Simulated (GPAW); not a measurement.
# MgO (Periclase): what the settings do to the optical spectrum

How far do the settings move the optical read-outs of MgO (Periclase)? The cell comes from an older database entry, whose edges can differ from later determinations, mostly by under a per cent.

Calculated with GPAW 26.7.0; DFT, PBE, plane-wave PAW (GPAW data sets), scalar-relativistic, RPA, optical limit.

The database entry behind the starting cell differs from later determinations by our own check (about 0.1 % long), so it need not match the best structure at ambient conditions.

## 1. Set-up

It takes space group Fm-3m (No. 225, cubic). The conventional cell has a = 4.217 Å, b = 4.217 Å, c = 4.217 Å, α = 90.00°, β = 90.00°, γ = 90.00°. Nearest to Mg lie 6 O at 2.11 Å. O has 6 Mg at 2.11 Å nearest. Farther neighbours and most contacts between anions are not listed.

## 2. Ground state

First the ground state: is it a metal or has it a gap?

This step: DFT, PBE, plane-wave PAW (GPAW data sets), scalar-relativistic, ground state (GPAW 26.7.0).

Contents of gs.py:

```python
from ase import Atoms
from ase.dft.bandgap import bandgap
from gpaw import GPAW, PW, FermiDirac

atoms = Atoms(['Mg', 'O'],
              cell=[[0.000000000000, 2.108500000000, 2.108500000000],
                    [2.108500000000, 0.000000000000, 2.108500000000],
                    [2.108500000000, 2.108500000000, 0.000000000000]],
              scaled_positions=[[0.000000000000, 0.000000000000, 0.000000000000],
                                [0.500000000000, 0.500000000000, 0.500000000000]],
              pbc=[True, True, True])
atoms.calc = GPAW(mode=PW(550), xc='PBE', kpts={'size': (10, 10, 10), 'gamma': True},
                  occupations=FermiDirac(0.05), maxiter=150, txt='gs.txt')
print('energy (eV)', atoms.get_potential_energy())
print('Fermi level (eV)', atoms.calc.get_fermi_level())
print('valence electrons', atoms.calc.get_number_of_electrons())
print('gap (eV)', bandgap(atoms.calc, output=None)[0])
print('direct gap (eV)', bandgap(atoms.calc, direct=True, output=None)[0])
atoms.calc.write('gs.gpw')
```

On the command line:

```sh
OMP_NUM_THREADS=1 python gs.py
```

Numbers of over 12 decimals in the logs are rounded to 6 here.

Log:

```text
__  _  _
 | _ |_)|_||  |
 |__||  | ||/\| - 26.7.0

Versions:
  Python: 3.12.14
  ASE:    3.29.0
  Numpy:  2.5.5
  Scipy:  1.18.1
  Libxc:  7.0.0

Input parameters:
  mode=PW(ecut=550.0),
  kpts=MonkhorstPack(size=(10, 10, 10), gamma=True),
  maxiter=150,
  occupations=Occupations(name='fermi-dirac', width=0.05, fixmagmom=False),
  xc=XC(name='PBE')

Diagonalizing LCAO Hamiltonian
Converting LCAO to pw mode

[...]
|          1 |       -34.298 |     2.000 |
|          2 |       -34.298 |     2.000 |
[...]
|         10 |        29.145 |     0.000 |
|         11 |        29.145 |     0.000 |

Gap: 4.715 eV
Transition (v -> c):
  (s=0, k=0, n=7, [0.00, 0.00, 0.00]) -> (s=0, k=0, n=8, [0.00, 0.00, 0.00])
No difference between direct/indirect transitions

--- standard output ---
energy (eV) -12.015066
Fermi level (eV) 5.820911
valence electrons 16.0
gap (eV) 4.715153
direct gap (eV) 4.715153
[key lines of the parts left out:]
Converged in 8 steps
Free energy:     -12.015066
dipole moment: (-6.047628, -6.047628, -6.047628)  # |e|*Ang
```

The job ended after 15 s (1 thread of Arm Neoverse N1, shared host; peak memory 0.13 GiB).

Numbers from this step:

```
energy                 : -12.02 eV
Fermi energy           : 5.821 eV
gap on the k-mesh      : 4.715 eV
direct gap on the mesh : 4.715 eV
electrons              : 16
```

There is a gap, 4.72 eV on this mesh (points off the mesh can give less), so no carriers' term is needed.

## 3. Bands for the response

The response needs many more empty bands than the density does.

This step: DFT, PBE, plane-wave PAW (GPAW data sets), scalar-relativistic, bands at fixed density (GPAW 26.7.0).

Contents of nscf.py:

```python
from ase.dft.bandgap import bandgap
from gpaw import GPAW, FermiDirac

calc = GPAW('gs.gpw').fixed_density(kpts={'size': (17, 17, 17), 'gamma': True}, nbands=28, convergence={'bands': 22},
                                    occupations=FermiDirac(0.001), txt='nscf.txt')
print('gap (eV)', bandgap(calc, output=None)[0])
print('direct gap (eV)', bandgap(calc, direct=True, output=None)[0])
print('top band over the Fermi level (eV)', min(calc.get_eigenvalues(kpt=k)[21] for k in range(len(calc.get_ibz_k_points()))) - calc.get_fermi_level())
calc.write('full.gpw', mode='all')
```

On the command line:

```sh
OMP_NUM_THREADS=1 python nscf.py
```

Log:

```text
Diagonalizing LCAO Hamiltonian
Converting LCAO to pw mode
convergence criteria:
- Maximum integral of absolute [eigenst]ate change: 4e-08 eV^2 / valence electron
maximum number of iterations: 150

SCF iterations
|iter     |      energy | eigst |  dens |
|iter:   1||             | +3.06 |       |
|iter:   2||             | +1.22 |       |
|iter:   3||             | -0.43 |       |
|iter:   4||             | -2.56 |       |
|iter:   5||             | -4.05 |       |
|iter:   6||             | -6.14 |       |
|iter:   7||             | -7.38 |       |
|iter:   8||             | -8.10c|       |
SCF steps: 8
  __  _  _
 | _ |_)|_||  |
 |__||  | ||/\| - 26.7.0

Versions:
  Python: 3.12.14
  ASE:    3.29.0
  Numpy:  2.5.5
  Scipy:  1.18.1
  Libxc:  7.0.0

Input parameters:
  mode=PW(ecut=550.0),
  convergence={'bands': 22},
  gpts=array([18, 18, 18]),
  kpts=MonkhorstPack(size=(17, 17, 17), gamma=True),
  maxiter=150,
  nbands=28,
  occupations=Occupations(name='fermi-dirac', width=0.001, fixmagmom=False),
  parallel={},
  xc=XC(name='PBE')

--- standard output ---
gap (eV) 4.715153
direct gap (eV) 4.715153
top band over the Fermi level (eV) 36.542055
```

Wall time 83 s (1 thread); peak memory 0.19 GiB.

## 4. Dielectric function, RPA

Transitions between filled and empty bands, summed over the zone, give the optical response, so mesh, band count and broadening shape it.

The induced potential is part of this response.

This step: DFT, PBE, plane-wave PAW (GPAW data sets), scalar-relativistic, RPA, optical limit (GPAW 26.7.0).

Contents of df.py:

```python
from gpaw.response.df import DielectricFunction

df = DielectricFunction('full.gpw', frequencies={'type': 'nonlinear', 'domega0': 0.03, 'omega2': 8},
                        ecut=70,
                        eta=0.12,
                        nbands=22,
                        txt='df.txt')
for direction in ['x']:
    df.get_dielectric_function(xc='RPA', direction=direction, filename=f'df_{direction}.csv')
```

On the command line:

```sh
OMP_NUM_THREADS=1 python df.py
```

Log:

```text
Using integrator: PointIntegrator
NonLinearFrequencyDescriptor(from 0.000 to 119.164 eV, 555 points)
Nonperiodic BCs:  [False False False]
Using integrator: PointIntegrator
NonLinearFrequencyDescriptor(from 0.000 to 119.164 eV, 555 points)
Nonperiodic BCs:  [False False False]

Calculating chi0 body with:
    Ground state adapter containing:
    Number of spins: 1
    Number of kpoints: 4913
    Number of irreducible kpoints: 165
    Number of completely occupied states: 8
    Number of partially occupied states: 8

    Linear response parametrization:
    q_c: [0.0, 0.0, 0.0]
[...]
Calculating chi0 optical extensions with:
    Ground state adapter containing:
    Number of spins: 1
    Number of kpoints: 4913
    Number of irreducible kpoints: 165
    Number of completely occupied states: 8
    Number of partially occupied states: 8

    Linear response parametrization:
    Number of frequency points: 555
    Planewave cutoff: 70.0
    Number of bands: 22
    Number of planewaves: 27
    Broadening (eta): 0.12
Integrating chi0 head and wings.

Symmetries of q_c:
    Direct symmetries (Uq -> q): 48
    Indirect symmetries (TUq -> q): 0
In total 48 allowed symmetries.

165 groups of equivalent kpoints. 96.641563% reduction.

Integral kind: spectral function wings
```

The job ended after 18 s (1 thread; peak memory 0.22 GiB).

This step gave:

```
electronic dielectric constant ε∞, mean over x, y and z (by symmetry where fewer were run) : 3.025
main peak of Im epsilon, first axis                                                        : 11.16 eV
```

The Im ε, E ∥ x has structure finer than the step of the table below, so its rows give means over 0.5 eV, whole bins alone (the curve runs from 0 to 14.0 eV). Peaks (eV: height): 8.77: 3.49, 11.18: 4.87.

Values under the direct gap are tails of Lorentzian lines. Im ε, E ∥ x against photon energy; means over each step:

| photon energy (eV) | Im ε, E ∥ x |
| --- | --- |
| 0.5 | 0.00239 |
| 1.0 | 0.00491 |
| 1.5 | 0.00769 |
| 2.0 | 0.0109 |
| 2.5 | 0.0150 |
| 3.0 | 0.0205 |
| 3.5 | 0.0288 |
| 4.0 | 0.0448 |
| 4.5 | 0.114 |
| 5.0 | 0.464 |
| 5.5 | 0.793 |
| 6.0 | 0.890 |
| 6.5 | 1.05 |
| 7.0 | 1.28 |
| 7.5 | 1.39 |
| 8.0 | 1.82 |
| 8.5 | 2.72 |
| 9.0 | 3.15 |
| 9.5 | 2.92 |
| 10.0 | 2.61 |
| 10.5 | 3.19 |
| 11.0 | 4.29 |
| 11.5 | 3.66 |
| 12.0 | 2.93 |
| 12.5 | 2.35 |
| 13.0 | 2.22 |
| 13.5 | 1.68 |

## 5. ALDA kernel with scissors of 2 eV

The adiabatic LDA kernel adds short-range exchange and correlation to the response; in crystals it binds no excitons.

This step: DFT, PBE, plane-wave PAW (GPAW data sets), scalar-relativistic, linear-response TDDFT with the ALDA kernel, optical limit (GPAW 26.7.0).

Edit df.py of step 4 so:

```diff
@@ -6,4 +6,5 @@
                         nbands=22,
+                        eshift=2,
                         txt='df.txt')
 for direction in ['x']:
-    df.get_dielectric_function(xc='RPA', direction=direction, filename=f'df_{direction}.csv')
+    df.get_dielectric_function(xc='ALDA', direction=direction, filename=f'df_{direction}.csv')
```

On the command line:

```sh
OMP_NUM_THREADS=1 python df.py
```

Log:

```text
Using integrator: PointIntegrator
NonLinearFrequencyDescriptor(from 0.000 to 119.164 eV, 555 points)
Nonperiodic BCs:  [False False False]
Using integrator: PointIntegrator
NonLinearFrequencyDescriptor(from 0.000 to 119.164 eV, 555 points)
Nonperiodic BCs:  [False False False]

Calculating chi0 body with:
    Ground state adapter containing:
    Number of spins: 1
    Number of kpoints: 4913
    Number of irreducible kpoints: 165
    Number of completely occupied states: 8
    Number of partially occupied states: 8

    Linear response parametrization:
    q_c: [0.0, 0.0, 0.0]
[...]
Calculating chi0 optical extensions with:
    Ground state adapter containing:
    Number of spins: 1
    Number of kpoints: 4913
    Number of irreducible kpoints: 165
    Number of completely occupied states: 8
    Number of partially occupied states: 8

    Linear response parametrization:
    Number of frequency points: 555
    Planewave cutoff: 70.0
    Number of bands: 22
    Number of planewaves: 27
    Broadening (eta): 0.12
Integrating chi0 head and wings.

Symmetries of q_c:
    Direct symmetries (Uq -> q): 48
    Indirect symmetries (TUq -> q): 0
In total 48 allowed symmetries.

165 groups of equivalent kpoints. 96.641563% reduction.

Integral kind: spectral function wings
```

Run time: 18 s. Hardware: 1 thread; peak memory 0.31 GiB.

Numbers from this step:

```
electronic dielectric constant ε∞, mean over x, y and z (by symmetry where fewer were run) : 2.788
main peak of Im epsilon, first axis                                                        : 13.12 eV
```

The Im ε has structure finer than the step of the table below, so its rows give means over 0.5 eV, whole bins alone (the curve runs from 0 to 14.0 eV). Peaks (eV: height): base run 8.77: 3.49, 11.18: 4.87; ALDA kernel with scissors of 2 eV 10.74: 3.84, 13.08: 4.92.

The runs together. The Im ε by photon energy; means over each step:

| photon energy (eV) | base run | ALDA kernel with scissors of 2 eV |
| --- | --- | --- |
| 0.5 | 0.00239 | 0.00135 |
| 1.0 | 0.00491 | 0.00273 |
| 1.5 | 0.00769 | 0.00420 |
| 2.0 | 0.0109 | 0.00579 |
| 2.5 | 0.0150 | 0.00756 |
| 3.0 | 0.0205 | 0.00961 |
| 3.5 | 0.0288 | 0.0121 |
| 4.0 | 0.0448 | 0.0151 |
| 4.5 | 0.114 | 0.0190 |
| 5.0 | 0.464 | 0.0246 |
| 5.5 | 0.793 | 0.0332 |
| 6.0 | 0.890 | 0.0501 |
| 6.5 | 1.05 | 0.123 |
| 7.0 | 1.28 | 0.495 |
| 7.5 | 1.39 | 0.843 |
| 8.0 | 1.82 | 0.962 |
| 8.5 | 2.72 | 1.13 |
| 9.0 | 3.15 | 1.40 |
| 9.5 | 2.92 | 1.53 |
| 10.0 | 2.61 | 2.04 |
| 10.5 | 3.19 | 3.05 |
| 11.0 | 4.29 | 3.37 |
| 11.5 | 3.66 | 3.06 |
| 12.0 | 2.93 | 2.73 |
| 12.5 | 2.35 | 3.38 |
| 13.0 | 2.22 | 4.48 |
| 13.5 | 1.68 | 3.57 |

ε∞ goes from 3.02 to 2.79, at about the same cost with the bands' step included (this step alone took 18 s, against 18 s). Kernel and scissors change together here, so their effects are mixed.

## 6. Outcome

```json
{
 "electronic dielectric constant ε∞, mean over x, y and z (by symmetry where fewer were run) (RPA)": "3.02",
 "main peak of Im epsilon, first axis": "11.2 eV"
}
```

**Reading.** ε∞ moves in “ALDA kernel with scissors of 2 eV” (-8 %). On the mesh the gap is 4.72 eV and the least direct gap 4.72 eV. In the base spectrum excitons and phonon-assisted transitions are missing; PBE gaps are as a rule too small, which pulls the onset down and ε∞ up. The sum runs over mesh points, so small or evenly spaced maxima can still be ripples of the mesh. In this version of GPAW the matrix elements of the optical limit are incomplete, which can lower ε − 1 by up to a tenth where first-row anions or d states rule, and shift it by more in d metals.

[Machine, clock and banner lines and Python warnings are left out of the logs.]

[Logs are printed without paths, hosts, clocks, repeated set-up lines and the standing remarks that a program may print on its own settings, such as how far it seeks lower states.]

[Hosts, paths, dates, database ids (printed as entryN), source tags and the programs' standing remarks are cut or masked in the printed files.]
